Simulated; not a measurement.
# LiB (Imma): phonon inputs changed

Aim: a phonon run on LiB (Imma) at the usual settings, then tests of other inputs against it.

Main program and level: unnamed code; DFT PBEsol, scalar-relativistic, plane waves, PAW; PAW set soft_1.

## 1. The starting structure

It takes space group Imma (No. 74, orthorhombic). The conventional cell has a = 3.071 Å, b = 6.101 Å, c = 5.631 Å, α = 90.00°, β = 90.00°, γ = 90.00°. Nearest to Li lie 6 B at 2.19 to 2.50 Å. Nearest to B lie 2 B at 1.57 Å and 6 Li at 2.19 to 2.50 Å. Farther neighbours are not listed.

## 2. Zone-centre response

The cell comes from relaxations at this level that are not shown. The zone centre comes first: it holds the modes that light can see, as far as symmetry allows. No field response is asked, since the mesh shows no gap.

input.yaml

```yaml
crystal:
  lattice:
    - [-1.5353408356, 3.0506491224, 2.8153985722]
    - [1.5353408356, -3.0506491224, 2.8153985722]
    - [1.5353408356, 3.0506491224, -2.8153985722]
  atoms:
    - { symbol: Li, position: [0.5, 0.5, 0.0] }
    - { symbol: Li, position: [0.0, 0.5, 0.5] }
    - { symbol: B, position: [0.5283069027, 0.7783069027, 0.75] }
    - { symbol: B, position: [0.4716930973, 0.2216930973, 0.25] }
kpoints:
  mp_grid: { grid: [16, 16, 16] }
hamiltonian:
  xc: pbesol
  pseudopotentials: { kind: paw, paw: { folder: soft_1 }, xc_functional: pbe }
scf:
  occupations: { method: methfessel_paxton, width: 0.2 }
output:
  eigenvalues: true
phonons:
  method: dfpt
```

Command:

```sh
> dft run input.yaml --threads 4 --pin off --max-ram 10240MiB --backend cpu --events-out ev --progress --plain --runs-dir out
```

Numbers of over 12 decimals in the logs are rounded to 6 here.

The log of the run:

```text
zone centre: on kpoints.mp_grid the ground state, and the responses unless they are solved on pairs of k-points, stand on 1098 of the mesh's 4096 k-points, reduced under 2 symmetry operations, with k and −k counted as one. Each operation leaves every solved displacement unchanged or reverses it
Engine: dft, aarch64-unknown-linux-gnu
Pseudopotentials: kind: paw
Pseudopotential: Li, paw, valence charge 3, recommended cutoff 420 eV (normal), soft_1/Li.paw
Pseudopotential: B, paw, valence charge 3, recommended cutoff 420 eV (normal), soft_1/B.paw
Functional definition: PBEsol
  exchange = pbesol_x
  correlation = pbesol_c
Crystal: 4 atoms, lattice volume = 52.747 Å³
Basis set: ecut = 420 eV, 1047 PW (Γ), exchange–correlation on 60×60×60 points (8 copies of the dense FFT grid, shifted against one another)
Bands: 10, of which v1, the nominal top of the filled ones, is band 6 counted from 1 (5 counted from 0)
Symmetry: 8 space group operations
k-points: 1098 of 4096 (irreducible under 2 space group operations, time reversal used)
Non-local potential: Li, projectors of the file, l = 0: 3, l = 1: 2, l = 2: 1
Non-local potential: B, projectors of the file, l = 0: 2, l = 1: 2, l = 2: 1
PAW form: soft (Blöchl's): semilocal exchange-correlation on the pseudo side does not see the compensation charge
PAW frozen core: B, regenerated for the run's functional, and the local potential with it (the file was generated under x = pbe(κ = 0.804, μ = 0.219515), c = pbe(β = 0.066725))
PAW one-centre angular grid: Li, 110 points (default); XC on 64 Gauss nodes
PAW one-centre angular grid: B, 110 points (default); XC on 64 Gauss nodes
Initial density: superposition of atomic densities (chi_scale 0.1, normalization cell, long waves kept (reshape's long-wave potential 0.01 eV rms))
Initial wavefunctions: pseudopotential atomic-orbital guess
Functional: x = pbesol(κ = 0.804, μ = 0.123457), c = pbesol(β = 0.046)
SCF iter   1: F=—  HF=-713.443624 eV  |F-HF|=—  |Δ(HF+E_count)|=         —  Δρ=6.85e-2  dr2=5.14e0  ethr=3.10e-3  ⟨swp⟩=5.1  Hψ=67183  notcnv=0
preconditioner: auto → none  [insulator: Δε(μ)=0.352 eV  Ē_g=10.058 eV  σ=0.200 eV  W_gap=0.97  n_scr=6 (ndim 8)  ℏωp=14.5 eV  f_vac=0.000  D(μ)=0.03/eV (n_scr^D=0)  ε∞_Penn≈3.1]
SCF iter   2: F=—  HF=-711.631469 eV  |F-HF|=—  |Δ(HF+E_count)|=    1.81e0  S|Δr|=    0.00e0  Δρ=2.04e-2  dr2=3.08e-1  ethr=3.10e-3  ⟨swp⟩=2.9  Hψ=30893  notcnv=0
SCF iter   3: F=—  HF=-711.549981 eV  |F-HF|=—  |Δ(HF+E_count)|=   8.15e-2  S|Δr|=    0.00e0  Δρ=4.74e-3  dr2=6.58e-3  ethr=2.57e-3  ⟨swp⟩=2.2  Hψ=23473  notcnv=0
SCF iter   4: F=—  HF=-711.551832 eV  |F-HF|=—  |Δ(HF+E_count)|=   1.85e-3  S|Δr|=    0.00e0  Δρ=4.14e-4  dr2=2.83e-4  ethr=5.48e-5  ⟨swp⟩=2.1  Hψ=15077  notcnv=0
SCF iter   5: F=—  HF=-711.551812 eV  |F-HF|=—  |Δ(HF+E_count)|=   1.95e-5  S|Δr|=    0.00e0  Δρ=1.57e-4  dr2=3.07e-5  ethr=2.35e-6  ⟨swp⟩=2.0  Hψ=14475  notcnv=0
SCF iter   6: F=—  HF=-711.551814 eV  |F-HF|=—  |Δ(HF+E_count)|=   1.40e-6  S|Δr|=    0.00e0  Δρ=1.31e-5  dr2=1.59e-7  ethr=2.56e-7  ⟨swp⟩=2.0  Hψ=13468  notcnv=0
SCF iter   7: F=—  HF=-711.551813 eV  |F-HF|=—  |Δ(HF+E_count)|=   3.42e-7  S|Δr|=    0.00e0  Δρ=2.82e-6  dr2=9.66e-9  ethr=1.33e-9  ⟨swp⟩=2.1  Hψ=13414  notcnv=0
SCF iter   8: F=—  HF=-711.551813 eV  |F-HF|=—  |Δ(HF+E_count)|=   2.52e-9  S|Δr|=    0.00e0  Δρ=1.60e-7  dr2=2.12e-11  ethr=8.05e-11  ⟨swp⟩=2.3  Hψ=13762  notcnv=0
SCF iter   9: F=-711.551813 eV  HF=-711.551813 eV  |F-HF|=1.14e-13  |Δ(HF+E_count)|=  8.75e-12  S|Δr|=    0.00e0  Δρ=2.73e-8  dr2=2.47e-13  ethr=1.00e-12  ⟨swp⟩=6.2  Hψ=54428  notcnv=0
SCF 1 converged in 9 iterations: F = -711.551813 eV  dr2 = 2.47e-13
  greatest PAW one-centre occupation: 1.000 electrons in one spin orbital (limit 2), on the Li atom at site 0 (counted from 0), in its partial waves of l = 0
DFPT response loops at Γ: preconditioner auto → Kerker (q_TF=auto, 2.132 Å⁻¹) (partly filled bands, converged f_vac=0.000); β = 1.00, the filter's whole step (`scf.mixing.beta` (0.50) is not read by the response loops under this deck's `scf.mixing.preconditioner`; to damp them name `kerker` or `kerker_dos`, under which they read `scf.mixing.beta`, and type it under 1.00, their step now; both keys bind the ground state too); Broyden in place of MSR1
SCF converged after 9 iterations
Stability not checked: this state was not tested for a lower state beside it, because cold or Methfessel-Paxton smearing, or corrected tetrahedra, fill the levels in a way that the test cannot read (fill_not_monotonic; see scf.lower_state_search)
Free energy (F): -711.551813 eV
Harris-Foulkes:  -711.551813 eV  (|F-HF|=1.14e-13)
Internal energy: -711.552691 eV  (E = F + TS)
E sigma→0 (E₀):  -711.552033 eV
Entropy (-TS):   0.000878 eV (0.219 meV/atom)
Fermi energy:    2.882955 eV
--- Per-component energies (eV) ---
  E_band       = -182.252930
  E_kinetic    = 128.249930
  E_local      = -407.404427  (includes V_loc(G=0)·N_el)
  E_nonlocal   = -21.121395
  E_hartree    = 127.156105
  E_xc         = -81.239434
  E_vxc        = -97.764664  (∫ρ·V_xc dr)
  E_paw        = -195.629881  (= ΣΔE_a)
  E_vpaw       = -38.525103  (= ΣTr[D̂ρ^β])
  E_aug_tail   = 0.000523  (compensation charges beyond the density's cutoff)
  E_ewald      = -261.593532
  E_core_change = 0.029422  (= ΣΔE_core)
  E_smearing   = 0.000878  (= −TS)
  E_closure    = -0.000000  (closes the sum)
  Σ components = -711.551813   (vs F -711.551813, Δ=0.00e0)
--- Band table (eV; the first three rows and the last of 1098) ---
  k-point 0: bands = ["-42.2425", "-42.2258", "-6.9661", "-0.1129", "-0.0598", "0.0638", "3.9070", "7.9081", "9.7940", "10.1579"]
  k-point 1: bands = ["-42.2420", "-42.2257", "-6.9236", "-0.2135", "-0.0710", "0.1463", "3.9706", "7.7787", "9.6795", "10.3244"]
  k-point 2: bands = ["-42.2408", "-42.2254", "-6.7966", "-0.5699", "0.0553", "0.3096", "4.1544", "7.4103", "9.3006", "9.9651"]
  k-point 1097: bands = ["-42.2343", "-42.2335", "-6.7536", "-0.6583", "-0.4300", "-0.0938", "2.7353", "9.3536", "11.0332", "11.5242"]
--- Phonons (Γ-DFPT): 6 representative perturbations + reference, on 1098 of 4096 k-points (Σ response iterations 18) ---
  k mesh reduced under 2 symmetry operations, with k and −k counted as one. Each operation leaves every solved displacement unchanged or reverses it
  ASR residual: 1.886e-5 → 0.000e0 eV/Å²; symmetrization residual: 3.195e-7 eV/Å²
  ASR residual per site (eV/Å²): 1.89e-6 1.89e-6 1.89e-5 1.89e-5
  Γ frequencies (cm⁻¹): 0.00 0.00 0.00 214.15 220.19 229.38 249.14 526.78 557.19 577.33 577.33 1342.65
  non-analytic LO–TO correction: not included (Born effective charges unavailable; polar crystals: no LO–TO splitting at Γ)
```

Wall time 75 s (4 threads of Arm Neoverse V1, shared host); peak memory 2.1 GiB.

This step gave:

| Quantity | Value |
| --- | --- |
| volume per atom | 13.19 Å³ |
| gap on the k-mesh | 0 eV |
| sum-rule residual before enforcement | 1.89e-5 eV/Å² |
| point group | mmm |
| highest optical mode at the zone centre (no LO-TO term) | 1343 cm⁻¹ |
| lowest optical zone-centre mode | 214.2 cm⁻¹ |

Patterns of degenerate modes are one choice out of their space. The modes at Γ (shares of kinetic energy by element, %):

```csv
mode,frequency (cm⁻¹),symmetry,Li %,B %
1,0.0,acoustic,39,61
2,0.0,acoustic,39,61
3,0.0,acoustic,39,61
4,214.2,Au,100,0
5,220.2,B1u,83,17
6,229.4,B2u,83,17
7,249.1,B3u,61,39
8,526.8,B3g,0,100
9,557.2,B2u,77,23
10,577.3,not assigned,0,100
11,577.3,not assigned,78,22
12,1342.7,B2g,0,100
```

Displacements in mode 4 (214.2 cm⁻¹), the largest set to 1:
```
Li1  1.00  0.00  0.00
Li2 -1.00  0.00  0.00
B3   0.00  0.00  0.00
B4   0.00  0.00  0.00
```

Displacements in mode 6 (229.4 cm⁻¹), the largest set to 1:
```
Li1  0.00 -0.67 -1.00
Li2  0.00 -0.67  1.00
B3   0.00  0.43  0.00
B4   0.00  0.43  0.00
```

Before it was imposed, the acoustic sum rule was missed by 1.9e-5 eV/Å². Small misses are needed for a sound result but don't prove that mesh and cutoff are converged. The lowest optical mode is real, 214 cm⁻¹.

## 3. The dispersion

Stability and thermal properties need the whole zone. Linear response on a 2×2×2 q mesh gives force constants as far as a supercell of that size would.

input.yaml: that of step 2 with these lines changed.

```diff
@@ -21 +21,10 @@
   method: dfpt
+  qmesh: [2, 2, 2]
+  temperatures: { t_max: 1000, t_step: 50 }
+  qpath:
+    path:
+      - [[0.0, 0.0, 0.0], [0.5, -0.5, 0.5], [0.31332353, -0.31332353, 0.68667647]]
+      - [[-0.31332353, 0.31332353, 0.31332353], [0.0, 0.0, 0.0], [0.46292922, 0.46292922, -0.46292922]]
+      - [[0.53707078, -0.46292922, 0.46292922], [0.5, -0.5, 0.5]]
+      - [[0.0, 0.0, 0.0], [0.0, 0.5, 0.0], [0.25, 0.25, 0.25], [0.5, 0.0, 0.0], [0.0, 0.0, 0.0], [0.0, 0.0, 0.5], [0.25, 0.25, 0.25]]
+    npoints: 10
```

The log of the run:

```text
Warning: phonons: the dynamical matrix that this run interpolates holds no multipole term above the dipole-dipole one, and a site of this crystal is no centre of inversion, so its interpolated transverse optical and acoustic branches and sound speeds can stay off near Gamma, and the density of states and the thermodynamics with them. What a run solves at a wave vector of phonons.qpoints, Gamma apart, where the deck admits one, is free of this, and under fd what a larger phonons.supercell samples
[...]
Crystal: 4 atoms, lattice volume = 52.747 Å³
Basis set: ecut = 420 eV, 1047 PW (Γ), exchange–correlation on 60×60×60 points (8 copies of the dense FFT grid, shifted against one another)
Bands: 10, of which v1, the nominal top of the filled ones, is band 6 counted from 1 (5 counted from 0)
Symmetry: 8 space group operations
k-points: 621 of 4096
[...]
SCF iter   1: F=—  HF=-713.443623 eV  |F-HF|=—  |Δ(HF+E_count)|=         —  Δρ=6.85e-2  dr2=5.14e0  ethr=3.10e-3  ⟨swp⟩=5.1  Hψ=38047  notcnv=0
[...]
SCF iter   9: F=-711.551813 eV  HF=-711.551813 eV  |F-HF|=1.14e-13  |Δ(HF+E_count)|=  8.64e-12  S|Δr|=    0.00e0  Δρ=2.72e-8  dr2=2.47e-13  ethr=1.00e-12  ⟨swp⟩=6.2  Hψ=30842  notcnv=0
SCF 1 converged in 9 iterations: F = -711.551813 eV  dr2 = 2.47e-13
[...]
iter 1 solved again at ethr=7.08e-8 eV; its pass at ethr=3.10e-3 eV (dr2=8.49e-6 eV) is discarded
SCF iter   1: F=—  HF=-711.551813 eV  |F-HF|=—  |Δ(HF+E_count)|=         —  Δρ=2.53e-7  dr2=7.25e-11  ethr=7.08e-8  ⟨swp⟩=3.2  Hψ=54627  notcnv=0
eigensolver tolerance schedule: the retry pair's looser diagonalisation over-reported the residual by 117197.48 of it (diagonalisation noise at an unbounded share of the residual, at the tolerance the schedule requests for it); recorded, not acted on — ethr = c·dr2/N_el stays at c = 1.0e-1
[...]
SCF iter   2: F=—  HF=-711.551813 eV  |F-HF|=—  |Δ(HF+E_count)|=   1.16e-8  S|Δr|=    0.00e0  Δρ=2.75e-7  dr2=9.30e-11  ethr=1.00e-12  ⟨swp⟩=3.1  Hψ=11989  notcnv=0
[...]
SCF iter   4: F=-711.551813 eV  HF=-711.551813 eV  |F-HF|=3.52e-12  |Δ(HF+E_count)|=  5.80e-12  S|Δr|=    0.00e0  Δρ=6.85e-8  dr2=4.96e-12  ethr=1.00e-12  ⟨swp⟩=2.0  Hψ=22593  notcnv=0
SCF 2 converged in 4 iterations: F = -711.551813 eV  dr2 = 4.96e-12
phonons: the bands overlap, so this run is a metal and interpolates without the dipole-dipole term. If the crystal is really an insulator or semiconductor, its LO-TO splitting is missing
NSCF: frozen V_eff on 621 k-points
WARN: eigensolver did not converge in 125 slots of this pass, the one above among them; of largest residual over every band (k=477): 1 band(s) unlocked (lowest unlocked band 9, counted from 0; max residual 3.53e-3 eV among the unlocked bands, 3.53e-3 eV over every band); of lowest unlocked band (k=10): band 9
[...]
DFPT response loops at q = (0, 0, 0) (fractional): preconditioner auto → Kerker (q_TF=auto, 2.132 Å⁻¹) (partly filled bands, converged f_vac=0.000); β = 1.00, the filter's whole step (`scf.mixing.beta` (0.50) is not read by the response loops under this deck's `scf.mixing.preconditioner`; to damp them name `kerker` or `kerker_dos`, under which they read `scf.mixing.beta`, and type it under 1.00, their step now; both keys bind the ground state too); Broyden in place of MSR1
[...]
SCF converged after 9 iterations
[...]
Free energy (F): -711.551813 eV
[...]
Internal energy: -711.552691 eV  (E = F + TS)
E sigma→0 (E₀):  -711.552033 eV
Entropy (-TS):   0.000878 eV (0.219 meV/atom)
Fermi energy:    2.882955 eV
[...]
--- Band table (eV; the first three rows and the last of 621) ---
[...]
--- Phonons (Γ-DFPT): 6 representative perturbations + reference (Σ response iterations 18) ---
  ASR residual: 1.841e-5 → 0.000e0 eV/Å²; symmetrization residual: 1.187e-7 eV/Å²
  ASR residual per site (eV/Å²): 2.15e-6 2.15e-6 1.84e-5 1.84e-5
[...]
--- Phonons (arbitrary-q DFPT): 5 irreducible q on the 2×2×2 mesh ---
  q = [0.0000, 0.0000, 0.0000] (star 1, of the zone-centre solve; hermiticity 6.54e-9, symmetrization 1.32e-14): -0.00 -0.00 -0.00 214.15 220.19 229.38 249.14 526.78 557.19 577.33 577.33 1342.65
  q = [0.0000, 0.0000, -0.5000] (star 2, 6 solved perturbations in 9450 linear systems a pass and spin channel, the states on 2052 of 4096 k-point pairs; hermiticity 6.38e-9, symmetrization 1.00e-14): 199.17 199.17 283.48 283.48 324.89 324.89 434.43 434.43 591.90 591.90 1114.83 1114.83
[...]
q = [0.0000, -0.5000, -0.5000] (star 2, 9 solved perturbations on 1098 of 4096 k-point pairs; hermiticity 1.24e-8, symmetrization 1.45e-14): 75.97 105.16 190.19 207.82 230.39 238.25 326.08 418.73 546.78 569.99 642.77 1351.20
[...]
sum rule: each row above includes the acoustic sum rule's correction from the zone centre's row sums; it moved no ω² by more than (0.68 cm⁻¹)²
  mesh force constants: q→R imaginary residual 2.59e-17; ASR residual 1.841e-5 → 0.000e0 eV/Å²; symmetrization residual 7.105e-15 eV/Å²
  interpolated dispersion: 114 rows × 12 modes
  density of states and harmonic sums: on the 16×24×22 q-mesh, interpolated from the force constants of a 2×2×2 supercell (no non-analytic term)
  largest difference from the sums on the solved wave vectors: F 1.11e-2 eV, S 3.48e-5 and C_V 3.22e-5 eV/K
  zero-point energy: 0.338894 eV/cell   skipped modes (ω ≤ 0): 3   left out of the sums: 2.96e-5 of the cell's modes: C_V's classical limit lies that fraction below 3 k_B per atom; for a crystal, a wire or a layer, F and S can be off by more, and a phonons.interpolated_qmesh denser along its periods is the remedy for the sampling
```

It took 6.8 min on 4 threads; peak memory 2.6 GiB; 27 min of CPU time.

This step gave:

```yaml
sum_rule_residual_before_enforcement: 1.84e-5 eV/Å²
lowest_frequency_on_the_path: 0 cm⁻¹
highest_frequency_on_the_path_or_at_a_solved_wavevector: 1351 cm⁻¹
mean_frequency: 455.6 cm⁻¹
lowest_mode_on_the_q_mesh_acoustic_modes_at_gamma_apart: 10.49 cm⁻¹
```

Frequencies (cm⁻¹) solved at each irreducible wavevector; negative means imaginary. Frequencies by wavevector, by row:

```csv
q in reciprocal lattice units,star,mode 1,mode 2,mode 3,mode 4,mode 10,mode 11,mode 12
0 0 0,1,0,0,0,214.2,577.3,577.3,1343
0 0 -0.5,2,199.2,199.2,283.5,283.5,591.9,1115,1115
0 -0.5 0,2,125.2,220.3,286.4,308.3,598.4,1110,1119
0 -0.5 -0.5,2,76,105.2,190.2,207.8,570,642.8,1351
-0.5 -0.5 -0.5,1,10.5,157.8,209.8,250.4,612.6,652.3,1341
```

Symmetry leaves 5 wavevectors to solve. The lowest mode among them, the acoustic zeros apart, lies at q = (-0.5, -0.5, -0.5) and is real, 10.5 cm⁻¹.

## 4. Test: a path without a q mesh

The change under test: a path without a q mesh. Against the base run the input also has a cap on SCF iterations.

This step: DFT PBEsol, scalar-relativistic, plane waves, PAW.

input.yaml, the sections that differ from step 3:

```yaml
scf:
  occupations: { method: methfessel_paxton, width: 0.2 }
  max_iter: 70
phonons:
  method: dfpt
  qpath: { path: [[0, 0, 0], [0.5, 0, 0]], npoints: 10 }
# crystal, kpoints, hamiltonian, output: as in step 3
```

The log of the run:

```text
Error: invalid value for `phonons.qpath`: set with method: dfpt but no qmesh — the dispersion is interpolated from the force constants that qmesh's solves give; without qmesh the run has at most the zone centre's force constants, and it interpolates nothing from them; set qmesh ([4, 4, 4], say), the mesh of wave vectors that is solved, alongside qpath
```

Elapsed: 0.02 s, on 4 threads; peak memory 0.032 GiB.

The input was rejected at the start.

The program's message: “Error: invalid value for `phonons.qpath`: set with method: dfpt but no qmesh — the dispersion is interpolated from the force constants that qmesh's solves give; without qmesh the run has at most the z …”

The fault put into the input: a path without a q mesh.

[end of part 1 of 2]

[Logs are printed without paths, hosts, clocks, repeated set-up lines and the standing remarks that a program may print on its own settings, such as how far it seeks lower states.]

[Hosts, paths, dates, database ids (printed as entryN), source tags and the programs' standing remarks are cut or masked in the printed files.]
